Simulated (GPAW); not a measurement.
An input for GPAW 26.7.0 (SiC (F-43m)):

```python
import json
import numpy as np
from gpaw.mpi import world
from gpaw.response.g0w0 import G0W0

gw = G0W0('full.gpw',
    filename='gw',
    kpts=[0, 12],
    bands=(2, 6),
    ecut=175,
    nbands=108,
    integrate_gamma='WS',
    ppa=True)
gw.calculate()
res = {mode: {k: v for k, v in r.items() if k != 'sigma_eskwn'}
       for mode, r in gw.all_results.items()}

if world.rank == 0:
    with open('result.json', 'w') as f:
        json.dump(res, f, default=lambda x: x.tolist())
```

```sh
mpirun -n 4 gpaw python run.py
```

The stored states that it reads are on a 6×6×6 mesh. The structure is cubic, space group F-43m (No. 216). The conventional cell has a = 4.358 Å, b = 4.358 Å, c = 4.358 Å, α = 90.00°, β = 90.00°, γ = 90.00°. Nearest to Si lie 4 C at 1.89 Å. Nearest to C lie 4 Si at 1.89 Å. Farther neighbours are not listed.

Q: How long will it take on 4 MPI ranks of Arm Neoverse V2, shared host, and how much memory?

It took 43 s; on shared hardware allow 21 s to 86 s. Peak host memory was 1.0 GiB.

The screening grows as filled bands × empty bands × pairs of k points, times the square of the screening basis for the matrix.

[Paths, hosts, dates, memory and timing lines, banners, echoed tables and standing remarks are left out of the program output.]

[Logs are printed without paths, hosts, clocks, repeated set-up lines and the standing remarks that a program may print on its own settings, such as how far it seeks lower states.]

[Runs of the session that timed out or met a known fault of the program may be left out.]

[Hosts, paths, dates, database ids (printed as entryN), source tags and the programs' standing remarks are cut or masked in the printed files.]
